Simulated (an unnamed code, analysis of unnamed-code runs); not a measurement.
# Can an added electron hop between Fe atoms in FeSO4 (Cmcm)?, part 2 of 2

Aim: the energy barrier that a trapped electron meets when it moves from one Fe atom to another one nearby in FeSO4 (Cmcm). The model is a cell of 96 host atoms.

unnamed code; plane-wave PAW DFT, PBEsol+U; relaxation of all atoms of a supercell at fixed charge in a uniform background; PAW set soft_1.

So far. Step 2 (The cell without the carrier): The largest displacement from an ideal site is 0.008 Å. Step 3 (The electron on the first site): The largest changes of the moments are -0.80 μB on Fe6, -0.03 μB on Fe9 and -0.03 μB on Fe10. The largest part sits on the chosen site.

### Step 4. The electron on the second site

The same start is made on the second site, to get the end of the hop.

The input, B.relax/input.yaml:

```yaml
crystal:
  lattice:
    - [-5.26204169, 8.04639496, 6.59576939]
    - [5.26204169, -8.04639496, 6.59576939]
    - [5.26204169, 8.04639496, -6.59576939]
  atoms:
    - { symbol: Fe, position: [1.1e-05, 7.9e-05, 0.499909], spin: 4.0 }
    - { symbol: Fe, position: [0.0, 0.500118, -0.000107], spin: 4.0 }
[... 3 atom lines left out ...]
    - { symbol: Fe, position: [0.499992, 0.50017, 0.50003], spin: 4.0 }
[... 4 atom lines left out ...]
    - { symbol: Fe, position: [0.250064, 0.250178, 0.500031], spin: 3.0 }
[... 31 atom lines left out ...]
    - { symbol: O, position: [0.359577, 0.240786, 0.336672] }
[... 8 atom lines left out ...]
    - { symbol: O, position: [0.359705, 0.523131, 0.619121] }
[... 24 atom lines left out ...]
    - { symbol: O, position: [0.592889, 0.46835, 0.624508] }
[... 5 atom lines left out ...]
    - { symbol: O, position: [0.415437, 0.283571, 0.631798] }
[... 12 atom lines left out ...]
    - { symbol: O, position: [0.907062, 0.531639, 0.875171] }
total_charge: -1
basis:
  ecutwfc: 420
  xc_grid: 2
hamiltonian:
  xc: pbesol
  hubbard:
    sites: [{ species: Fe, l: d, u_eff: 5.0 }]
    projectors: ortho-atomic
  pseudopotentials: { kind: paw, paw: { folder: soft_1 }, xc_functional: pbe }
kpoints:
  mp_grid: { grid: [1, 1, 1] }
magnetization:
  spin_polarized: true
  initial_magnetization: 63
  spin_locking: { lock_magnetization: hard }
scf:
  occupations: { method: fermi_dirac, width: 0.01 }
  max_iter: 120
  lower_state_search: "off"
output:
  forces: true
relax:
  f_tol: 0.015
  max_steps: 70
  escape_saddle: false
checkpoint:
  write: "../B.relax.run"
  compress: false
  write_wavefunctions: true
  write_every: 100000
```

Launch:

```
$ dft run input.yaml --threads 32 --pin off --max-ram 84787MiB --backend cuda --events-out ev --progress --plain --runs-dir out --max-vram 78GiB
```

Numbers of over 12 decimals in the logs are rounded to 6 here.

Output:

```text
[...]
Crystal: 96 atoms, lattice volume = 1117.072 Å³
Basis set: ecut = 420 eV, 21925 PW (Γ), exchange–correlation on 160×160×160 points (8 copies of the dense FFT grid, shifted against one another)
Bands: 496, of which v1, the nominal top of the filled ones, is band 369 counted from 1 (368 counted from 0)
Symmetry: 1 space group operations
[...]
k-points: 1
[...]
Starting moments: Σ|m| = 63 μB on 16 of 96 sites
[...]
SCF iter   1: F=—  HF=-121285.336150 eV  |Δ(HF+E_count)|=         —  Δρ=3.12e-1 (↑7.40e-2 ↓3.12e-1)  dr2=1.90e3  dr2_m=1.83e2  M=63.000 μB ∫|m|=63.018 μB  Hψ=4399
[...]
SCF iter   3: F=—  HF=-121158.726444 eV  |Δ(HF+E_count)|=    1.97e1  Δρ=1.05e-1 (↑3.43e-2 ↓1.05e-1)  dr2=2.21e2  dr2_m=2.30e1  M=63.000 μB ∫|m|=63.551 μB  Hψ=2176
[...]
Free energy (F): -121169.483804 eV
[...]
Internal energy: -121169.483804 eV  (E = F + TS)
E sigma→0 (E₀):  -121169.483804 eV
Fermi energy:    9.476278 (↑ 8.889312, ↓ 9.476278) eV
[...]
--- Forces (eV/Å), atoms counted from 1 ---
  atom   1  Fe    -0.00021541     0.00063236    -0.00337553
  atom   2  Fe     0.00003332     0.00235717     0.00131016
  [... 3 atoms left out ...]
  atom   6  Fe    -0.00020582    -0.00048599     0.00335455
  [... 90 more lines of this table ...]
  max |Σ_I F_I| component: 5.86e-6 eV/Å
--- Band table (eV) ---
[...]
Occupation matrices written to <dir>
--- Relaxed structure (9 steps of the walk, 8 accepted, 0 SCFs on fresh bases) ---
  F+E_penalty+E_count = -121169.48380378 eV   max|allowed force component| = 9.552e-3 eV/Å
  atoms:
    - { symbol: Fe, position: [0.001310, 0.002678, 0.498610] }
    - { symbol: Fe, position: [-0.000183, 0.499838, -4.880626478476202e-5] }
    [... 3 atoms left out ...]
    - { symbol: Fe, position: [0.498754, 0.497489, 0.501237] }
  [... 90 more lines of this table ...]
[key lines of the parts left out:]
SCF converged after 10 iterations
Magnetization: 63.0000 μB (400.0000 up, 337.0000 down)
```

Wall time 20 s (1 × NVIDIA GB200 with 32 threads of Arm Neoverse V2, shared host); peak memory 1.8 GiB.

Distances from Fe11 without and with the electron:

```tsv
atom	without (Å)	with (Å)
O83	2.05	2.14
O65	2.05	2.14
O33	2.19	2.30
O43	2.19	2.30
O52	2.19	2.30
O58	2.19	2.30
```

The largest changes of the moments are -0.80 μB on Fe11, -0.03 μB on Fe4 and -0.03 μB on Fe3. The largest part sits on the chosen site.

### Step 5. Points on the line between the two structures

All atoms move on the straight line between the two relaxed structures, 2.41 amu^1/2 Å long in mass-weighted terms. Each point starts from the state of the point before, once from either end, so that both localised states can be followed; the midpoint is also started with the carrier shared.

The input, A.x0500/input.yaml:

```yaml
crystal:
  lattice:
    - [-5.26204169, 8.04639496, 6.59576939]
    - [5.26204169, -8.04639496, 6.59576939]
    - [5.26204169, 8.04639496, -6.59576939]
  atoms:
    - { symbol: Fe, position: [0.000672, 0.00138, 0.499264], spin: 4.0 }
    - { symbol: Fe, position: [-7.7e-05, 0.499958, -6.2e-05], spin: 4.0 }
[... 3 atom lines left out ...]
    - { symbol: Fe, position: [0.499389, 0.498781, 0.500575], spin: 3.0 }
[... 4 atom lines left out ...]
    - { symbol: Fe, position: [0.251954, 0.251359, 0.500569], spin: 4.0 }
[... 31 atom lines left out ...]
    - { symbol: O, position: [0.355555, 0.235653, 0.341031] }
[... 8 atom lines left out ...]
    - { symbol: O, position: [0.355546, 0.514483, 0.619865] }
[... 24 atom lines left out ...]
    - { symbol: O, position: [0.59737, 0.468932, 0.628412] }
[... 5 atom lines left out ...]
    - { symbol: O, position: [0.409642, 0.281195, 0.62842] }
[... 12 atom lines left out ...]
    - { symbol: O, position: [0.90601, 0.530935, 0.875034] }
total_charge: -1
basis:
  ecutwfc: 420
  xc_grid: 2
hamiltonian:
  xc: pbesol
  hubbard:
    sites: [{ species: Fe, l: d, u_eff: 5.0 }]
    projectors: ortho-atomic
  pseudopotentials: { kind: paw, paw: { folder: soft_1 }, xc_functional: pbe }
kpoints:
  mp_grid: { grid: [1, 1, 1] }
magnetization:
  spin_polarized: true
  initial_magnetization: 63
  spin_locking: { lock_magnetization: hard }
scf:
  occupations: { method: fermi_dirac, width: 0.01 }
  max_iter: 120
  lower_state_search: "off"
output:
  forces: true
  eigenvalues: true
  eigenstates: { localisation: true }
  write_density: true
  write_potential: true
  volumetric_format: npy
checkpoint:
  read: "../A.x0375.run"
  write: "../A.x0500.run"
  compress: false
  write_wavefunctions: true
  write_every: 100000
```

Output:

```text
[...]
Warning: at least one further symmetry operation maps every atom of the structure, as the run holds it, onto an atom to within 2.38e-5 (fractional), and is not used: no operation is sought that the atoms, as the run holds them, miss by more than 2.00e-5, [...]
Warning: checkpoint.read: the run can stay near the saved state's solution: 96 site(s) moved relative to the saved geometry (max |Δs| = 1.773e-3 fractional); [...]
[...]
Crystal: 96 atoms, lattice volume = 1117.072 Å³
Basis set: ecut = 420 eV, 21925 PW (Γ), exchange–correlation on 160×160×160 points (8 copies of the dense FFT grid, shifted against one another)
Bands: 496, of which v1, the nominal top of the filled ones, is band 369 counted from 1 (368 counted from 0)
Symmetry: 1 space group operations
[...]
k-points: 1
[...]
Starting moments: Σ|m| = 63 μB on 16 of 96 sites; this step starts from the density that it was given
[...]
SCF iter   2: F=—  HF=-121169.303533 eV  |Δ(HF+E_count)|=   3.92e-3  Δρ=9.08e-4 (↑5.94e-4 ↓9.08e-4)  dr2=6.50e-3  dr2_m=1.73e-3  M=63.000 μB ∫|m|=63.144 μB  Hψ=1766
[...]
SCF iter  40: F=—  HF=-121169.331117 eV  |Δ(HF+E_count)|=   4.56e-3  Δρ=6.19e-4 (↑2.71e-4 ↓6.19e-4)  dr2=7.47e-3  dr2_m=9.90e-4  M=63.000 μB ∫|m|=63.148 μB  Hψ=6732
[...]
iteration 40: the SCF's residuals had fallen too slowly under its mixing. It goes on by minimising its free energy, and can end on another state than longer mixing would; [...]
SCF iter  41: F=—  HF=-121169.333230 eV  |Δ(HF+E_count)|=   2.11e-3  Δρ=1.12e-3 (↑2.87e-4 ↓1.12e-3)  dr2=2.23e-2  dr2_m=2.30e-3  M=63.000 μB ∫|m|=63.149 μB  Hψ=5832
[...]
SCF iter  45: F=—  HF=-121169.349789 eV  |Δ(HF+E_count)|=   1.52e-5  Δρ=7.74e-6 (↑7.74e-6 ↓5.19e-6)  dr2=5.85e-7  dr2_m=2.52e-7  M=63.000 μB ∫|m|=63.153 μB  Hψ=4040
[...]
SCF iter  48: F=—  HF=-121169.349794 eV  |Δ(HF+E_count)|=   1.24e-8  Δρ=4.50e-6 (↑2.07e-7 ↓4.50e-6)  dr2=2.94e-7  dr2_m=5.48e-8  M=63.000 μB ∫|m|=63.153 μB  Hψ=2657
[...]
SCF iter  50: F=-121169.349794 eV  HF=-121169.349794 eV  |Δ(HF+E_count)|=  4.37e-11  Δρ=3.23e-7 (↑3.23e-7 ↓8.98e-8)  dr2=1.23e-9  dr2_m=1.81e-10  M=63.000 μB ∫|m|=63.153 μB  Hψ=6318
SCF 1 converged in 50 iterations: F = -121169.349794 eV  dr2 = 1.23e-9
[...]
SCF converged after 50 iterations
Stability not told: the SCF's own minimisation came to no verdict on its close; the lowest value that the minimisation read is 3.4e-2 (residual 4.9e-2): no lower mode is shown, and none is ruled out
Magnetization: 63.0000 μB (400.0000 up, 337.0000 down)
Absolute magnetization: 63.1525 μB (∫|ρ↑−ρ↓|, with the PAW one-centre terms)
[...]
Per-site moments (μB) at R_I (Å): [(3.435522, 0.844399), (3.437172, 0.845715), (3.419085, 0.837358), [... 7 left out ...]
Free energy (F): -121169.349794 eV
[...]
Internal energy: -121169.349794 eV  (E = F + TS)
E sigma→0 (E₀):  -121169.349794 eV
Fermi energy:    9.513808 (↑ 8.186799, ↓ 9.513808) eV
[...]
--- Forces (eV/Å), atoms counted from 1 ---
  atom   1  Fe    -0.00008881     0.01151139    -0.03221278
  atom   2  Fe    -0.00008680    -0.00131421     0.00092582
  [... 3 atoms left out ...]
  atom   6  Fe    -0.00006776     0.01913404    -0.40381951
  [... 90 more lines of this table ...]
  max |Σ_I F_I| component: 1.39e-5 eV/Å
--- Band table (eV) ---
[...]
Occupation matrices written to <dir>
```

Run time: 16 s. Hardware: 1 × NVIDIA GB200 with 32 threads; peak memory 1.7 GiB.

From eigenstates.tsv, first k-point; energies on the run's zero. The participation number counts the atoms that a state is spread over, of 96; bands count from 0.

```tsv
spin	band	energy (eV)	occupation	participation	largest share on	share
down	331	5.494	1.00	13.1	Fe5	0.13
down	332	5.522	1.00	14.0	Fe5	0.12
down	333	5.533	1.00	10.1	Fe8	0.13
down	334	7.328	1.00	2.8	Fe11	0.44
down	335	7.373	1.00	2.5	Fe6	0.47
down	336	9.280	1.00	2.8	Fe6	0.42
down	337	9.748	0.00	2.8	Fe6	0.42
down	338	9.812	0.00	18.1	Fe2	0.11
down	339	10.004	0.00	6.6	Fe2	0.27
down	340	10.005	0.00	8.5	Fe15	0.22
down	341	10.008	0.00	11.3	Fe4	0.12
up	394	5.715	1.00	56.8	O41	0.03
up	395	5.726	1.00	46.0	Fe5	0.04
up	396	5.821	1.00	7.6	Fe11	0.24
up	397	5.996	1.00	6.7	Fe11	0.26
up	398	6.138	1.00	12.2	Fe6	0.18
up	399	6.333	1.00	10.9	Fe6	0.20
up	400	10.041	0.00	86.0	Fe2	0.02
up	401	11.451	0.00	68.0	Fe2	0.03
up	402	11.890	0.00	42.3	O40	0.04
up	403	11.892	0.00	42.6	O46	0.04
up	404	11.951	0.00	41.6	O47	0.04
```

Under PBEsol+U (5 eV) at the zone centre alone, the highest filled state is spin down, spread over 3 of 96 atoms, and the lowest empty one, 0.47 eV above it, is spin down, spread over 3 of 96 atoms.

Free energies from the first end:

```tsv
started from	fraction	energy (eV)	moment change on Fe6 (μB)	on Fe11 (μB)
first site	0	0.000	-0.80	0.00
first site	0.125	0.012	-0.80	0.01
first site	0.25	0.046	-0.80	0.01
first site	0.375	0.102	-0.78	0.01
first site	0.5	0.134	-0.37	-0.37
first site	0.625	0.102	0.01	-0.78
second site	0.875	0.012	0.01	-0.80
second site	0.75	0.046	0.01	-0.80
second site	0.625	0.102	0.01	-0.78
second site	0.5	0.134	-0.37	-0.37
second site	0.375	0.102	-0.78	0.01
shared	0.5	0.134	-0.37	-0.37
second site	1	0.000	0.00	-0.80
```

### Step 6. Outcome

| Quantity | Value |
| --- | --- |
| barrier forward | 0.13 eV |
| barrier backward | 0.13 eV |
| distance of the two sites without the carrier | 3.30 Å |
| carrier at the midpoint | shared |

What this shows: On this line the electron must cross 0.13 eV to hop 3.30 Å; both ends have the same energy within 0.005 eV. At the midpoint the lowest state found shares the carrier between both sites, and no finished start kept it on one. That fits an adiabatic hop but does not prove it, since self-interaction left by this U favours sharing too. With an assumed attempt frequency of 1e13 per second the rate at 300 K would be 6e+10 per second for this barrier, if every crossing succeeded. A straight line need not be the lowest path, so the true barrier at this U can be lower, or higher if the ends can still break their symmetry. No run compares the localised electron with one spread in the band, so its binding is unknown and the barrier may exceed it. The magnetic order was assumed and need not be the ground state. The total moment is locked, so a carrier of the other spin direction was not tried. The program's search for lower electronic states was switched off in all runs, so that each state is followed; none is shown to be the lowest at its structure. No image-charge correction is applied; it nearly cancels along the line while the charge stays localised. Keep in mind: sampling at the zone centre alone can move energies of charged and open-shell states by tenths of an eV or more in cells of this size; gap and trapping depend on the U chosen (Fe d 5.0 eV).

[Logs are printed without paths, hosts, clocks, repeated set-up lines and the standing remarks that a program may print on its own settings, such as how far it seeks lower states.]

[Hosts, paths, dates, database ids (printed as entryN), source tags and the programs' standing remarks are cut or masked in the printed files.]
